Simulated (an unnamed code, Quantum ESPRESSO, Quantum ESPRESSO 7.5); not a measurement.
# Charging Al(111), 5 layers

Wanted: the capacitance of Al(111), 5 layers by the effective screening medium.

Program: Quantum ESPRESSO 7.5. Level of theory: plane-wave DFT, PBE, GBRV ultrasoft pseudopotentials (geometry by the unnamed code with PAW datasets; geometry under PBE). Results are calculated unless marked as measured.

**What experiment says.**

For Al (clean (111) face), “Properties of real metallic surfaces: Effects of density functional semilocality and van der Waals nonlocality” (2017, arxiv:1702.08515) quotes earlier work: work function (clean (111) face) 4.32 eV.

**1. Set-up**

The cell holds 5 atoms: 5 Al. Its edges and angles: a = 2.864 Å, b = 2.864 Å, c = 24.353 Å, α = 90.0°, β = 90.0°, γ = 60.0°. It derives from Al. Vacuum lies along c.

As a file:

```cif
data_structure
_symmetry_space_group_name_H-M 'P 1'
_symmetry_Int_Tables_number 1
_cell_length_a 2.8638
_cell_length_b 2.8638
_cell_length_c 24.3531
_cell_angle_alpha 90.000
_cell_angle_beta 90.000
_cell_angle_gamma 60.000
_cell_volume 172.97
loop_
_atom_site_label
_atom_site_type_symbol
_atom_site_fract_x
_atom_site_fract_y
_atom_site_fract_z
_atom_site_occupancy
Al1 Al 0.66667 0.66667 0.30797 1
Al2 Al 0.00000 0.00000 0.40398 1
Al3 Al 0.33333 0.33333 0.50000 1
Al4 Al 0.66667 0.66667 0.59602 1
Al5 Al 0.00000 0.00000 0.69203 1
```

**2. Geometry from the unnamed code**

The geometry comes first, from a plane-wave PAW code, so that the later runs on this slab share one structure.

Input file input.yaml:

```yaml
crystal:
  lattice:
    - [2.8637824638, 0.0, 0.0]
    - [1.4318912319, 2.4801083646, 0.0]
    - [0.0, 0.0, 24.3530743609]
  atoms:
    - { symbol: Al, position: [0.6666666667, 0.6666666667, 0.3079693302] }
    - { symbol: Al, position: [0.0, 0.0, 0.4039846651] }
    - { symbol: Al, position: [0.3333333333, 0.3333333333, 0.5] }
    - { symbol: Al, position: [0.6666666667, 0.6666666667, 0.5960153349] }
    - { symbol: Al, position: [0.0, 0.0, 0.6920306698] }
kpoints:
  mp_grid: { grid: [12, 12, 1] }
hamiltonian:
  xc: pbe
scf:
  occupations: { method: fermi_dirac, width: 0.1 }
  convergence: { dr2_threshold: 1.0e-08 }
efield:
  axis: 3
  dipole_correction: true
  ramp_position: 0.97
  ramp_width: 0.04
relax:
  f_tol: 0.01
  constraints: [{ sites: [0, 1, 2] }]
output:
  write_potential: true
  write_density: true
  volumetric_format: npy
```

Command:

```
$ dft run input.yaml --threads 2 --pin off --max-ram 4096MiB --backend cpu --events-out ev --progress --plain --runs-dir out
```

Numbers of over 12 decimals in the logs are rounded to 6 here.

Output:

```text
Engine: dft, aarch64-unknown-linux-gnu
Pseudopotentials: kind: paw
Pseudopotential: Al, paw, valence charge 3, recommended cutoff 420 eV (normal), Al.paw
Functional definition: PBE
  parameter kappa = 0.804
  parameter beta = 0.066725
  exchange = pbe_x(kappa = kappa, mu = beta*pi^2/3)
  correlation = pbe_c(beta = beta)
Crystal: 5 atoms, lattice volume = 172.967 Å³
Basis set: ecut = 420 eV, 3405 PW (Γ), exchange–correlation on 40×40×360 points (8 copies of the dense FFT grid, shifted against one another)
Bands: 13, of which v1, the nominal top of the filled ones, is band 8 counted from 1 (7 counted from 0)
Symmetry: 6 space group operations
k-points: 19 of 144 (time reversal used)
Non-local potential: Al, projectors of the file, l = 0: 2, l = 1: 2, l = 2: 1
PAW form: soft (Blöchl's): semilocal exchange-correlation on the pseudo side does not see the compensation charge
PAW one-centre angular grid: Al, 110 points (default); XC on 64 Gauss nodes
Initial density: superposition of atomic densities (neutral atoms: chi_scale 0, normalization atom), corrected by the library's trained network
Initial wavefunctions: pseudopotential atomic-orbital guess
Functional: x = pbe(κ = 0.804, μ = 0.219515), c = pbe(β = 0.066725)
SCF iter   1: F=—  HF=-2686.826238 eV  |F-HF|=—  |Δ(HF+E_count)|=         —  Δρ=1.17e-3  dr2=3.75e-2  ethr=1.77e-3  p=0.001 e·Å  D=5.28e-4 V/Å  ΔV_dip=-0.01 eV  dr2_dipole=1.04e-4  V_vac-E_F(+/−)=3.97/3.98 eV  ⟨swp⟩=8.7  Hψ=2045  notcnv=0
efield: sawtooth ramp at fractional position 0.9700 (set: `efield.ramp_position`, or a place that a band, a saddle search or an elastic batch's reference lends), width 0.0400; the density the first Hamiltonian is built on has a dipole p = 0.001 e·Å; the dipole correction subtracts the counter field D = 5.28e-4 V/Å, which shifts the + side's vacuum level by -0.01 eV against the − side's; the planar-averaged density in the ramp window peaks in size at 3.2e-5 e/Å³
preconditioner: auto → LDOS  [metal: Δε(μ)=0.128 eV  Ē_g=6.784 eV  σ=0.100 eV  W_gap=0.31  n_scr=14 (ndim 8)  ℏωp=10.9 eV  f_vac=0.418  D(μ)=2.11/eV (n_scr^D=10)  β→1.0]
SCF iter   2: F=—  HF=-2686.824522 eV  |F-HF|=—  |Δ(HF+E_count)|=   1.72e-3  Δρ=3.32e-4  dr2=4.71e-4  ethr=2.50e-4  p=0.000 e·Å  D=5.57e-5 V/Å  ΔV_dip=-0.00 eV  dr2_dipole=1.22e-6  V_vac-E_F(+/−)=4.10/4.10 eV  ⟨swp⟩=1.4  Hψ=427  notcnv=0  defer=5
SCF iter   3: F=—  HF=-2686.824620 eV  |F-HF|=—  |Δ(HF+E_count)|=   9.82e-5  Δρ=7.12e-5  dr2=9.08e-5  ethr=3.14e-6  p=0.000 e·Å  D=2.46e-5 V/Å  ΔV_dip=-0.00 eV  dr2_dipole=6.67e-8  V_vac-E_F(+/−)=4.12/4.12 eV  ⟨swp⟩=2.2  Hψ=435  notcnv=0  defer=5
SCF iter   4: F=—  HF=-2686.824617 eV  |F-HF|=—  |Δ(HF+E_count)|=   3.30e-6  Δρ=1.82e-5  dr2=4.87e-6  ethr=6.05e-7  p=0.000 e·Å  D=1.11e-5 V/Å  ΔV_dip=-0.00 eV  dr2_dipole=3.10e-11  V_vac-E_F(+/−)=4.12/4.12 eV  ⟨swp⟩=1.5  Hψ=270  notcnv=0  defer=5
SCF iter   5: F=—  HF=-2686.824617 eV  |F-HF|=—  |Δ(HF+E_count)|=   4.65e-7  Δρ=3.45e-6  dr2=5.25e-8  ethr=3.25e-8  p=0.000 e·Å  D=4.26e-6 V/Å  ΔV_dip=-0.00 eV  dr2_dipole=1.46e-10  V_vac-E_F(+/−)=4.12/4.12 eV  ⟨swp⟩=2.2  Hψ=329  notcnv=0  defer=5
SCF iter   6: F=-2686.824617 eV  HF=-2686.824617 eV  |F-HF|=3.18e-10  |Δ(HF+E_count)|=   1.01e-7  Δρ=1.11e-6  dr2=5.79e-9  ethr=6.67e-11  p=0.000 e·Å  D=2.43e-6 V/Å  ΔV_dip=-0.00 eV  dr2_dipole=1.13e-12  V_vac-E_F(+/−)=4.12/4.12 eV  ⟨swp⟩=9.8  Hψ=1651  notcnv=0
SCF 1 converged in 6 iterations: F = -2686.824617 eV  dr2 = 5.79e-9
  greatest PAW one-centre occupation: 0.462 electrons in one spin orbital (limit 2), on the Al atom at site 0 (counted from 0), in its partial waves of l = 0
relax step   1: F+E_penalty+E_count = -2686.82461663 eV  Δ(F+E_penalty+E_count) = +0.000e0 eV  max|allowed force component| = 7.747e-2 eV/Å  Δτ_max = 0.0000 Å  (6 SCF iters, accepted)
Initial density: handed on by an earlier stage of this run
Initial wavefunctions: those handed on with the density
iter 1 solved again at ethr=3.80e-5 eV; its pass at ethr=3.10e-3 eV (dr2=5.70e-3 eV) is discarded
SCF iter   1: F=—  HF=-2686.825844 eV  |F-HF|=—  |Δ(HF+E_count)|=         —  Δρ=4.73e-4  dr2=5.37e-3  ethr=3.80e-5  p=0.000 e·Å  D=2.43e-6 V/Å  ΔV_dip=-0.00 eV  dr2_dipole=1.35e-3  V_vac-E_F(+/−)=4.12/4.12 eV  ⟨swp⟩=1.1  Hψ=1036  notcnv=0  defer=5
efield: sawtooth ramp at fractional position 0.9700 (set: `efield.ramp_position`, or a place that a band, a saddle search or an elastic batch's reference lends), width 0.0400; the density the first Hamiltonian is built on has a dipole p = 0.000 e·Å; the dipole correction subtracts the counter field D = 2.43e-6 V/Å, which shifts the + side's vacuum level by -0.00 eV against the − side's; the planar-averaged density in the ramp window peaks in size at 8.0e-7 e/Å³
preconditioner: auto → LDOS  [metal: Δε(μ)=0.093 eV  Ē_g=6.767 eV  σ=0.100 eV  W_gap=0.23  n_scr=14 (ndim 8)  ℏωp=10.9 eV  f_vac=0.416  D(μ)=2.12/eV (n_scr^D=10)  β→1.0]
SCF iter   2: F=—  HF=-2686.825386 eV  |F-HF|=—  |Δ(HF+E_count)|=   4.57e-4  Δρ=3.39e-4  dr2=7.66e-4  ethr=3.58e-5  p=-0.000 e·Å  D=-1.27e-4 V/Å  ΔV_dip=0.00 eV  dr2_dipole=4.22e-6  V_vac-E_F(+/−)=4.12/4.12 eV  ⟨swp⟩=2.4  Hψ=355  notcnv=0  defer=5
SCF iter   3: F=—  HF=-2686.825298 eV  |F-HF|=—  |Δ(HF+E_count)|=   8.89e-5  Δρ=5.77e-5  dr2=3.45e-5  ethr=5.11e-6  p=0.000 e·Å  D=2.89e-4 V/Å  ΔV_dip=-0.01 eV  dr2_dipole=9.77e-7  V_vac-E_F(+/−)=4.11/4.12 eV  ⟨swp⟩=2.3  Hψ=385  notcnv=0  defer=5
SCF iter   4: F=—  HF=-2686.825285 eV  |F-HF|=—  |Δ(HF+E_count)|=   1.27e-5  Δρ=1.43e-5  dr2=8.22e-7  ethr=2.30e-7  p=0.000 e·Å  D=2.76e-4 V/Å  ΔV_dip=-0.01 eV  dr2_dipole=3.02e-8  V_vac-E_F(+/−)=4.11/4.12 eV  ⟨swp⟩=2.2  Hψ=393  notcnv=0  defer=5
SCF iter   5: F=—  HF=-2686.825284 eV  |F-HF|=—  |Δ(HF+E_count)|=   6.82e-7  Δρ=3.13e-6  dr2=4.16e-8  ethr=5.48e-9  p=0.000 e·Å  D=2.90e-4 V/Å  ΔV_dip=-0.01 eV  dr2_dipole=4.47e-11  V_vac-E_F(+/−)=4.11/4.12 eV  ⟨swp⟩=2.5  Hψ=383  notcnv=0  defer=5
SCF iter   6: F=-2686.825284 eV  HF=-2686.825284 eV  |F-HF|=1.35e-9  |Δ(HF+E_count)|=   1.51e-8  Δρ=7.36e-7  dr2=1.54e-9  ethr=6.67e-11  p=0.000 e·Å  D=2.91e-4 V/Å  ΔV_dip=-0.01 eV  dr2_dipole=2.00e-11  V_vac-E_F(+/−)=4.11/4.12 eV  ⟨swp⟩=9.5  Hψ=1586  notcnv=0
SCF 2 converged in 6 iterations: F = -2686.825284 eV  dr2 = 1.54e-9
  greatest PAW one-centre occupation: 0.462 electrons in one spin orbital (limit 2), on the Al atom at site 4 (counted from 0), in its partial waves of l = 0
relax step   2: F+E_penalty+E_count = -2686.82528428 eV  Δ(F+E_penalty+E_count) = -6.676e-4 eV  max|allowed force component| = 2.415e-2 eV/Å  Δτ_max = 0.0183 Å  (6 SCF iters, accepted)
SCF iter   1: F=—  HF=-2686.825388 eV  |F-HF|=—  |Δ(HF+E_count)|=         —  Δρ=1.13e-4  dr2=3.12e-4  ethr=1.88e-5  p=0.000 e·Å  D=2.91e-4 V/Å  ΔV_dip=-0.01 eV  dr2_dipole=7.86e-5  V_vac-E_F(+/−)=4.11/4.12 eV  ⟨swp⟩=2.5  Hψ=696  notcnv=0  defer=5
efield: sawtooth ramp at fractional position 0.9700 (set: `efield.ramp_position`, or a place that a band, a saddle search or an elastic batch's reference lends), width 0.0400; the density the first Hamiltonian is built on has a dipole p = 0.000 e·Å; the dipole correction subtracts the counter field D = 2.91e-4 V/Å, which shifts the + side's vacuum level by -0.01 eV against the − side's; the planar-averaged density in the ramp window peaks in size at 8.4e-7 e/Å³
preconditioner: auto → LDOS  [metal: Δε(μ)=0.090 eV  Ē_g=6.769 eV  σ=0.100 eV  W_gap=0.22  n_scr=14 (ndim 8)  ℏωp=10.9 eV  f_vac=0.416  D(μ)=2.14/eV (n_scr^D=10)  β→1.0]
SCF iter   2: F=—  HF=-2686.825361 eV  |F-HF|=—  |Δ(HF+E_count)|=   2.68e-5  Δρ=8.01e-5  dr2=4.03e-5  ethr=2.08e-6  p=0.000 e·Å  D=3.16e-4 V/Å  ΔV_dip=-0.01 eV  dr2_dipole=5.63e-8  V_vac-E_F(+/−)=4.11/4.12 eV  ⟨swp⟩=1.5  Hψ=447  notcnv=0  defer=5
SCF iter   3: F=—  HF=-2686.825351 eV  |F-HF|=—  |Δ(HF+E_count)|=   9.65e-6  Δρ=1.23e-5  dr2=1.58e-6  ethr=2.68e-7  p=0.000 e·Å  D=2.28e-4 V/Å  ΔV_dip=-0.01 eV  dr2_dipole=9.60e-8  V_vac-E_F(+/−)=4.12/4.12 eV  ⟨swp⟩=2.4  Hψ=412  notcnv=0  defer=5
SCF iter   4: F=—  HF=-2686.825351 eV  |F-HF|=—  |Δ(HF+E_count)|=   1.96e-7  Δρ=2.99e-6  dr2=4.18e-8  ethr=1.05e-8  p=0.000 e·Å  D=2.28e-4 V/Å  ΔV_dip=-0.01 eV  dr2_dipole=2.99e-9  V_vac-E_F(+/−)=4.12/4.12 eV  ⟨swp⟩=2.2  Hψ=364  notcnv=0  defer=5
SCF iter   5: F=-2686.825351 eV  HF=-2686.825351 eV  |F-HF|=2.69e-10  |Δ(HF+E_count)|=   2.12e-8  Δρ=8.00e-7  dr2=2.24e-9  ethr=6.67e-11  p=0.000 e·Å  D=2.25e-4 V/Å  ΔV_dip=-0.01 eV  dr2_dipole=1.79e-11  V_vac-E_F(+/−)=4.12/4.12 eV  ⟨swp⟩=9.4  Hψ=1570  notcnv=0
SCF 3 converged in 5 iterations: F = -2686.825351 eV  dr2 = 2.24e-9
relax step   3: F+E_penalty+E_count = -2686.82535128 eV  Δ(F+E_penalty+E_count) = -6.700e-5 eV  max|allowed force component| = 6.409e-4 eV/Å  Δτ_max = 0.0038 Å  (5 SCF iters, accepted)
NSCF: frozen V_eff on 19 k-points
the band table was solved once a step of the walk had ended and its energy, with any forces and stress, was formed, with the checks that follow a solve (2312 applications of the Hamiltonian). They found nothing against the state; the energy, forces and stress were not computed again (output.eigenvalues in the input reference)
WARN: The output density's exchange-correlation potential varies sharply where the density is thin. Do not read a vacuum level from v_tot or v_xc, or from such a field of the output density. On a cell that repeats whose density bears no net charge and no dipole along the vacuum's axis use v_es (v_loc + v_h of the components); under efield.dipole_correction with no amplitude use v_es + v_field, which holds any externa [...]
SCF converged after 5 iterations
Free energy (F): -2686.825351 eV
Harris-Foulkes:  -2686.825351 eV  (|F-HF|=2.69e-10)
Internal energy: -2686.756078 eV  (E = F + TS)
E sigma→0 (E₀):  -2686.790715 eV
Entropy (-TS):   -0.069273 eV (-13.855 meV/atom)
Fermi energy:    1.694796 eV
Dipole field:    D = 0.000219 V/Å  (p = 0.000209 e·Å, saw-weighted, corrected)
Work function:   Φ+ = 4.1155 eV   Φ− = 4.1208 eV
Levels:          The Fermi level and band energies are counted from a zero that moves with the ramp; work functions are not
--- Per-component energies (eV) ---
  E_band       = -37.592453
  E_kinetic    = 109.612213
  E_local      = -3114.855625  (includes V_loc(G=0)·N_el)
  E_nonlocal   = 51.955035
  E_hartree    = 1537.697635
  E_xc         = -196.263750
  E_vxc        = -141.551314  (∫ρ·V_xc dr)
  E_paw        = -2336.482268  (= ΣΔE_a)
  E_vpaw       = -18.147002  (= ΣTr[D̂ρ^β])
  E_aug_tail   = -0.000011  (compensation charges beyond the density's cutoff)
  E_efield     = 0.000000  (sawtooth field / dipole correction)
  E_vefield    = -0.000802  (∫n·V_field dr)
  E_ewald      = 1261.580692
  E_smearing   = -0.069273  (= −TS)
  E_closure    = -0.000000  (closes the sum)
  Σ components = -2686.825351   (vs F -2686.825351, Δ=0.00e0)
--- Forces (eV/Å), atoms counted from 1 ---
  atom   1  Al    -0.00000000     0.00000000    -0.05534086
  atom   2  Al     0.00000000     0.00000000     0.07598102
  atom   3  Al    -0.00000000     0.00000000    -0.02099529
  atom   4  Al    -0.00000000    -0.00000000    -0.00028422
  atom   5  Al    -0.00000000    -0.00000000     0.00064085
  max |Σ_I F_I| component: 1.50e-6 eV/Å
--- Band table (eV; the first three rows and the last of 19) ---
  k-point 0: bands = [... 4 lower, -3.9265, -1.8763, 0.5357, 2.8920, 4.7161, 5.7394, 5.9862, 7.6949, ... 1 higher]
  k-point 1: bands = [... 4 lower, -3.7625, -1.7200, 0.6917, 3.0454, 4.8739, 5.9011, 6.1476, 7.8430, ... 1 higher]
  k-point 2: bands = [... 4 lower, -3.2729, -1.2518, 1.1548, 3.4910, 5.3166, 6.3352, 6.5768, 7.0124, ... 1 higher]
  k-point 18: bands = [... 4 lower, -0.6973, -0.6886, 0.1252, 0.1350, 0.6327, 1.4118, 2.3517, 2.3622, ... 1 higher]
--- Relaxed structure (3 steps of the walk, 3 accepted, 0 SCFs on fresh bases) ---
  F+E_penalty+E_count = -2686.82535128 eV   max|allowed force component| = 6.409e-4 eV/Å
  atoms:
    - { symbol: Al, position: [0.666667, 0.666667, 0.3079693302] }
    - { symbol: Al, position: [0.0, 0.0, 0.403985] }
    - { symbol: Al, position: [0.333333, 0.333333, 0.5] }
    - { symbol: Al, position: [0.666667, 0.666667, 0.595673] }
    - { symbol: Al, position: [3.745857683570771e-19, 0, 0.692626] }
```

The job ended after 5.2 s (2 threads of Arm Neoverse V2, shared host; peak memory 0.35 GiB).

Step by step:

```tsv
step	energy less that of the first step (eV)	largest force component (eV/Å)
1	0.0000	0.0775
2	-0.0007	0.0242
3	-0.0007	0.0006
```

Forces are held to the 6 operations that the run works with; a distortion that breaks them can't arise in this run.

The atoms that moved most (Å):

```tsv
atom	dx	dy	dz	length
Al5	0.000	0.000	0.014	0.014
Al4	0.000	0.000	-0.008	0.008
```

The relaxed structure:

```xyz
5
Lattice="2.8638 0.0000 0.0000 1.4319 2.4801 0.0000 0.0000 0.0000 24.3531" Properties=species:S:1:pos:R:3
Al    2.8638    1.6534    7.5000
Al    0.0000    0.0000    9.8383
Al    1.4319    0.8267   12.1765
Al    2.8638    1.6534   14.5065
Al    0.0000    0.0000   16.8676
```

 Held were the atoms numbered 1, 2 and 3; the forces quoted are those on the free ones.

Read from the output:

```
free energy                     : -2686.8254 eV
energy at zero smearing         : -2686.7907 eV
smearing term TS                : 0.06927 eV
Fermi energy                    : 1.695 eV
symmetry operations             : 6
work function of the upper face : 4.116 eV
work function of the lower face : 4.121 eV
dipole along the normal         : 2.09e-4 e·Å
```

(Continued in part 2 of 6.)

[Logs are printed without paths, hosts, clocks, repeated set-up lines and the standing remarks that a program may print on its own settings, such as how far it seeks lower states.]

[Hosts, paths, dates, database ids (printed as entryN), source tags and the programs' standing remarks are cut or masked in the printed files.]

[Maps of the electrostatic potential energy from the unnamed code leave out the sawtooth potential of an applied field or a dipole correction, so their vacuum need not be flat; planar profiles and work functions include it.]
